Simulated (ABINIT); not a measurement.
**Beyond one shot: AlP (F-43m)**

Aim: iterate the self-energy on AlP (F-43m) and follow the gap from cycle to cycle.

Method: PBE and many-body steps on it, plane waves, in ABINIT 10.8.3.

Report form: the programs' logs are mostly left out.

The database entry behind the starting cell differs from later determinations by our own check (0.1 to 0.3 % short, probably kX units), so it need not match the best structure at ambient conditions.

**1. Set-up**

The structure is cubic, space group F-43m (No. 216). Conventional cell: a = 5.451 Å, b = 5.451 Å, c = 5.451 Å, α = 90.00°, β = 90.00°, γ = 90.00°. Nearest to Al lie 4 P at 2.36 Å. Nearest to P lie 4 Al at 2.36 Å. Farther neighbours are not listed.

The cell and positions come from the Crystallography Open Database and are kept as given unless a step says otherwise.

**2. Empty states on the mesh, 4×4×4 mesh, 77 bands**

This step: ABINIT 10.8.3; DFT, PBE, plane waves, norm-conserving pseudopotentials.

The sums over transitions need many empty states on a uniform mesh; this step solves for them.

Contents of run.abi:

```
acell 3*1.0 Angstrom
rprim 
  -0.000000000000 2.725500000000 2.725500000000
  2.725500000000 -0.000000000000 2.725500000000
  2.725500000000 2.725500000000 -0.000000000000
ntypat 2
znucl 13 15
natom 2
typat 1 2
xred 
  0.000000000000 0.000000000000 0.000000000000
  0.250000000000 0.250000000000 0.250000000000
pp_dirpath "pseudos"
pseudos "Al.upf, P.upf"
ecut 18
ngkpt 4 4 4
nshiftk 1
shiftk 0 0 0
kptopt 1
chksymbreak 0
irdden 1
istwfk *1
nband 77
prtvol 0
optdriver 6
gwr_task "HDIAGO"
paral_kgb 0
occopt 1
indata_prefix "in"
outdata_prefix "out"
tmpdata_prefix "tmp"
```

Command:

```
OMP_NUM_THREADS=1 mpirun -n 4 abinit run.abi > log
```

Wall time 3.7 s (4 MPI ranks of Arm Neoverse V2, shared host); peak memory 0.39 GiB.

This step gave:

```
gap                                                           : 1.564 eV
k of the valence top                                          : 0, 0, 0
k of the conduction bottom                                    : 0.5, 0.5, 0
least direct gap                                              : 3.325 eV
k points computed                                             : 8
lowest point of the top converged band, above the valence top : 68.4039 eV
```

On this mesh the gap is 1.564 eV.

The density comes from a self-consistent run that is not shown.

**3. Screening, 4×4×4 mesh, 69 bands, screening to 108.8 eV**

The RPA dielectric matrix is built and inverted for each q.

This step: RPA screening on PBE, plane waves, norm-conserving pseudopotentials.

run.abi, as its differences from that of step 2:

```diff
@@ -20,10 +20,11 @@
 chksymbreak 0
-irdden 1
 istwfk *1
-nband 77
-prtvol 0
-optdriver 6
-gwr_task "HDIAGO"
-paral_kgb 0
 occopt 1
+irdwfk 1
+optdriver 3
+nband 69
+ecuteps 4
+inclvkb 2
+awtr 1
+symchi 1
 indata_prefix "in"
```

Wall time 4.2 s (4 MPI ranks); peak memory 0.4 GiB; 17 s of CPU time.

Numbers from this step:

```
ε∞ with local fields, on this mesh, along the program's q direction : 10.70
the same without local fields                                       : 12.19
plasma frequency                                                    : 16.51 eV
plane waves in the screening matrix                                 : 113
```

Local fields lower ε∞ by 12 %. On a Γ-centred mesh this coarse the value itself is usually too large, while a short band sum pulls it down.

**4. G0W0**

The self-energy is evaluated for the states that the input lists, and the levels follow from it, in one-shot runs by the linearised quasiparticle equation.

This step: G0W0 on PBE, plane waves, norm-conserving pseudopotentials.

run.abi, as its differences from that of step 3:

```diff
@@ -23,8 +23,17 @@
 irdwfk 1
-optdriver 3
+optdriver 4
 nband 69
+gwcalctyp 0
+ecutsigx 18
+symsigma 1
+nkptgw 2
+kptgw 
+  0.0000000000 0.0000000000 0.0000000000
+  0.5000000000 0.5000000000 0.0000000000
+bdgw 
+  2 8
+  3 6
 ecuteps 4
-inclvkb 2
-awtr 1
-symchi 1
+irdscr 1
+ppmodel 1
 indata_prefix "in"
```

The job ended after 3 s (4 MPI ranks; peak memory 0.11 GiB).

Numbers from this step:

```yaml
g0w0_gap_on_the_points_computed: 2.26 eV
starting_gap_on_the_mesh: 1.564 eV
k_of_the_valence_top: 0, 0, 0
k_of_the_conduction_bottom: 0.5, 0.5, 0
z_at_the_valence_top: 0.767
z_at_the_conduction_bottom: 0.796
least_direct_g0w0_gap_on_the_computed_points: 4.202 eV
```

The gap on the mesh goes from 1.56 eV to 2.26 eV, a correction of +0.70 eV.

**5. QSGW, cycle 1**

This step: QSGW on PBE, plane waves, norm-conserving pseudopotentials.

run.abi, as its differences from that of step 4:

```diff
@@ -25,12 +25,24 @@
 nband 69
-gwcalctyp 0
+gwcalctyp 28
 ecutsigx 18
-symsigma 1
-nkptgw 2
+symsigma 0
+nkptgw 8
 kptgw 
   0.0000000000 0.0000000000 0.0000000000
+  0.2500000000 0.0000000000 0.0000000000
+  0.5000000000 0.0000000000 0.0000000000
+  0.2500000000 0.2500000000 0.0000000000
+  0.5000000000 0.2500000000 0.0000000000
+  -0.2500000000 0.2500000000 0.0000000000
   0.5000000000 0.5000000000 0.0000000000
+  -0.2500000000 0.5000000000 0.2500000000
 bdgw 
-  2 8
-  3 6
+  1 10
+  1 10
+  1 10
+  1 10
+  1 10
+  1 10
+  1 10
+  1 10
 ecuteps 4
```

Wall time 27 s (4 MPI ranks); peak memory 0.46 GiB.

This step gave:

```yaml
quasiparticle_gap_on_the_mesh: 2.467 eV
gap_of_the_density_functional_on_the_mesh: 1.564 eV
k_of_the_valence_top: 0, 0, 0
k_of_the_conduction_bottom: 0.5, 0.5, 0
z_at_the_valence_top: 1
z_at_the_conduction_bottom: 1
least_direct_quasiparticle_gap_on_the_computed_points: 4.466 eV
```

Against G0W0 in ABINIT (4×4×4 mesh, 69 bands, screening to 108.8 eV, Godby-Needs plasmon pole), the gap moves by +0.207 eV.

**6. Screening, 4×4×4 mesh, 69 bands, screening to 108.8 eV**

This step: RPA screening on PBE, plane waves, norm-conserving pseudopotentials.

Contents of run.abi:

```
acell 3*1.0 Angstrom
rprim 
  -0.000000000000 2.725500000000 2.725500000000
  2.725500000000 -0.000000000000 2.725500000000
  2.725500000000 2.725500000000 -0.000000000000
ntypat 2
znucl 13 15
natom 2
typat 1 2
xred 
  0.000000000000 0.000000000000 0.000000000000
  0.250000000000 0.250000000000 0.250000000000
pp_dirpath "pseudos"
pseudos "Al.upf, P.upf"
ecut 18
ngkpt 4 4 4
nshiftk 1
shiftk 0 0 0
kptopt 1
chksymbreak 0
istwfk *1
occopt 1
irdwfk 1
optdriver 3
nband 69
ecuteps 4
inclvkb 2
awtr 1
symchi 1
gwcalctyp 28
mbpt_sciss 1.156 eV
nqptdm 1
qptdm 
  0 0 0
indata_prefix "in"
outdata_prefix "out"
tmpdata_prefix "tmp"
```

Elapsed: 2 s, on 4 MPI ranks; peak memory 0.11 GiB.

This step gave:

```yaml
eps_infinity_with_local_fields_on_this_mesh_along_the_program_s_q_direction: 8.804
the_same_without_local_fields: 9.875
plasma_frequency: 16.51 eV
plane_waves_in_the_screening_matrix: 113
```

This screening uses the functional's bands under a rigid shift, the mean opening of the cycle before.

**7. Screening, 4×4×4 mesh, 69 bands, screening to 108.8 eV**

This step: RPA screening on PBE from quasiparticle energies and orbitals, plane waves, norm-conserving pseudopotentials.

run.abi, as its differences from that of step 6:

```diff
@@ -29,7 +29,13 @@
 symchi 1
+irdqps 1
 gwcalctyp 28
-mbpt_sciss 1.156 eV
-nqptdm 1
+nqptdm 7
 qptdm 
-  0 0 0
+  0.2500000000 0.0000000000 0.0000000000
+  0.5000000000 0.0000000000 0.0000000000
+  0.2500000000 0.2500000000 0.0000000000
+  0.5000000000 0.2500000000 0.0000000000
+  -0.2500000000 0.2500000000 0.0000000000
+  0.5000000000 0.5000000000 0.0000000000
+  -0.2500000000 0.5000000000 0.2500000000
 indata_prefix "in"
```

Contents of mrgscr.stdin:

```
2
merged
q0_SCR
out_SCR
1
```

Command:

```
OMP_NUM_THREADS=1 mpirun -n 4 abinit run.abi > log; mrgscr < mrgscr.stdin
```

Run time: 4.1 s. Hardware: 4 MPI ranks; peak memory 0.39 GiB; 16 s of CPU time.

Numbers from this step:

```
plasma frequency                    : 16.51 eV
plane waves in the screening matrix : 113
```

This screening reads the quasiparticle levels of the cycle before.

**8. QSGW, cycle 2**

The corrected levels of the last cycle go back in.

This step: QSGW on PBE, plane waves, norm-conserving pseudopotentials.

run.abi, as its differences from that of step 7:

```diff
@@ -23,12 +23,10 @@
 irdwfk 1
-optdriver 3
+optdriver 4
 nband 69
-ecuteps 4
-inclvkb 2
-awtr 1
-symchi 1
-irdqps 1
 gwcalctyp 28
-nqptdm 7
-qptdm 
+ecutsigx 18
+symsigma 0
+nkptgw 8
+kptgw 
+  0.0000000000 0.0000000000 0.0000000000
   0.2500000000 0.0000000000 0.0000000000
@@ -40,2 +38,15 @@
   -0.2500000000 0.5000000000 0.2500000000
+bdgw 
+  1 10
+  1 10
+  1 10
+  1 10
+  1 10
+  1 10
+  1 10
+  1 10
+ecuteps 4
+irdscr 1
+ppmodel 1
+irdqps 1
 indata_prefix "in"
```

Command:

```
OMP_NUM_THREADS=1 mpirun -n 4 abinit run.abi > log
```

It took 27 s on 4 MPI ranks; peak memory 0.47 GiB.

This step gave:

```yaml
quasiparticle_gap_on_the_mesh: 2.582 eV
gap_of_the_density_functional_on_the_mesh: 1.564 eV
k_of_the_valence_top: 0, 0, 0
k_of_the_conduction_bottom: 0.5, 0.5, 0
least_direct_quasiparticle_gap_on_the_computed_points: 4.571 eV
```

Against the cycle before, the gap moves by +0.115 eV.

**9. Screening, 4×4×4 mesh, 69 bands, screening to 108.8 eV**

This step: RPA screening on PBE, plane waves, norm-conserving pseudopotentials.

Contents of run.abi:

```
acell 3*1.0 Angstrom
rprim 
  -0.000000000000 2.725500000000 2.725500000000
  2.725500000000 -0.000000000000 2.725500000000
  2.725500000000 2.725500000000 -0.000000000000
ntypat 2
znucl 13 15
natom 2
typat 1 2
xred 
  0.000000000000 0.000000000000 0.000000000000
  0.250000000000 0.250000000000 0.250000000000
pp_dirpath "pseudos"
pseudos "Al.upf, P.upf"
ecut 18
ngkpt 4 4 4
nshiftk 1
shiftk 0 0 0
kptopt 1
chksymbreak 0
istwfk *1
occopt 1
irdwfk 1
optdriver 3
nband 69
ecuteps 4
inclvkb 2
awtr 1
symchi 1
gwcalctyp 28
mbpt_sciss 1.267 eV
nqptdm 1
qptdm 
  0 0 0
indata_prefix "in"
outdata_prefix "out"
tmpdata_prefix "tmp"
```

The job ended after 2 s (4 MPI ranks; peak memory 0.11 GiB).

Numbers from this step:

- ε∞ with local fields, on this mesh, along the program's q direction: 8.662
- the same without local fields: 9.704
- plasma frequency: 16.51 eV
- plane waves in the screening matrix: 113

This screening uses the functional's bands under a rigid shift, the mean opening of the cycle before.

**10. Screening, 4×4×4 mesh, 69 bands, screening to 108.8 eV**

This step: RPA screening on PBE from quasiparticle energies and orbitals, plane waves, norm-conserving pseudopotentials.

run.abi, as its differences from that of step 9:

```diff
@@ -29,7 +29,13 @@
 symchi 1
+irdqps 1
 gwcalctyp 28
-mbpt_sciss 1.267 eV
-nqptdm 1
+nqptdm 7
 qptdm 
-  0 0 0
+  0.2500000000 0.0000000000 0.0000000000
+  0.5000000000 0.0000000000 0.0000000000
+  0.2500000000 0.2500000000 0.0000000000
+  0.5000000000 0.2500000000 0.0000000000
+  -0.2500000000 0.2500000000 0.0000000000
+  0.5000000000 0.5000000000 0.0000000000
+  -0.2500000000 0.5000000000 0.2500000000
 indata_prefix "in"
```

mrgscr.stdin is that of step 7.

Command:

```
OMP_NUM_THREADS=1 mpirun -n 4 abinit run.abi > log; mrgscr < mrgscr.stdin
```

It took 4 s on 4 MPI ranks; peak memory 0.39 GiB.

This step gave:

| Item | Value |
| --- | --- |
| plasma frequency | 16.51 eV |
| plane waves in the screening matrix | 113 |

This screening reads the quasiparticle levels of the cycle before.

**11. QSGW, cycle 3**

This step: QSGW on PBE, plane waves, norm-conserving pseudopotentials.

run.abi, as its differences from that of step 10:

```diff
@@ -23,12 +23,10 @@
 irdwfk 1
-optdriver 3
+optdriver 4
 nband 69
-ecuteps 4
-inclvkb 2
-awtr 1
-symchi 1
-irdqps 1
 gwcalctyp 28
-nqptdm 7
-qptdm 
+ecutsigx 18
+symsigma 0
+nkptgw 8
+kptgw 
+  0.0000000000 0.0000000000 0.0000000000
   0.2500000000 0.0000000000 0.0000000000
@@ -40,2 +38,15 @@
   -0.2500000000 0.5000000000 0.2500000000
+bdgw 
+  1 10
+  1 10
+  1 10
+  1 10
+  1 10
+  1 10
+  1 10
+  1 10
+ecuteps 4
+irdscr 1
+ppmodel 1
+irdqps 1
 indata_prefix "in"
```

Command:

```
OMP_NUM_THREADS=1 mpirun -n 4 abinit run.abi > log
```

Elapsed: 28 s, on 4 MPI ranks; peak memory 0.47 GiB; 1.8 min of CPU time.

This step gave:

* quasiparticle gap on the mesh: 2.584 eV
* gap of the density functional on the mesh: 1.564 eV
* k of the valence top: 0, 0, 0
* k of the conduction bottom: 0.5, 0.5, 0
* least direct quasiparticle gap on the computed points: 4.606 eV

Against the cycle before, the gap moves by +0.002 eV.

**12. The runs together**

Times are wall times on 4 MPI ranks of Arm Neoverse V2, shared host, good to a factor of about two. A run's time includes the screening step that it read.

```csv
run,mesh,bands,screening cutoff (eV),DFT gap (eV),gap on the mesh (eV),direct (eV),ε∞ used,time
G0W0,4×4×4,69,108.8,1.564,2.260,4.202,10.70,7.2 s
"QSGW, cycle 1",4×4×4,69,108.8,1.564,2.467,4.466,10.70,32 s
"QSGW, cycle 2",4×4×4,69,108.8,1.564,2.582,4.571,8.80,34 s
"QSGW, cycle 3",4×4×4,69,108.8,1.564,2.584,4.606,8.66,34 s
```

**13. Results**

| Quantity | Value |
| --- | --- |
| G0W0 | 2.260 eV |
| QSGW, cycle 1 | 2.467 eV |
| QSGW, cycle 2 | 2.582 eV |
| QSGW, cycle 3 | 2.584 eV |
| known limits | not at the basis limit; coarse k mesh |

**Reading.** Only the bands that the input lists are updated; the others, empty or deep, keep the functional's energies or take a rigid shift. QSGW ends at 2.58 eV, +0.32 eV from G0W0, after 3 cycles that took 94 s beside the first screening; the last moved the gap by 0.002 eV. Bands and cutoff are finite, so the gap is not at the basis limit. The miss can reach some tenths of an eV and take either sign; the mesh is an error of its own. The 4×4×4 mesh is coarse for this cell, which bears on the long-range parts of exchange and screening. In the updated screening the q = 0 part is built from Kohn-Sham bands under a rigid shift, the other q from the quasiparticle levels.

[Paths, hosts, dates, memory and timing lines, banners, echoed tables and standing remarks are left out of the program output.]

[Logs are printed without paths, hosts, clocks, repeated set-up lines and the standing remarks that a program may print on its own settings, such as how far it seeks lower states.]

[Runs of the session that timed out or met a known fault of the program may be left out.]

[Hosts, paths, dates, database ids (printed as entryN), source tags and the programs' standing remarks are cut or masked in the printed files.]

[G0W0 gaps are taken among the corrected bands and points alone; a level outside them can change the order at an edge.]

[Where the unnamed code stands beside ABINIT at settings called matched, ABINIT's density can come from a denser mesh and the files from another edition; pairs whose starting gaps differed by over 0.03 eV were left out, so agreement reads better than it is.]
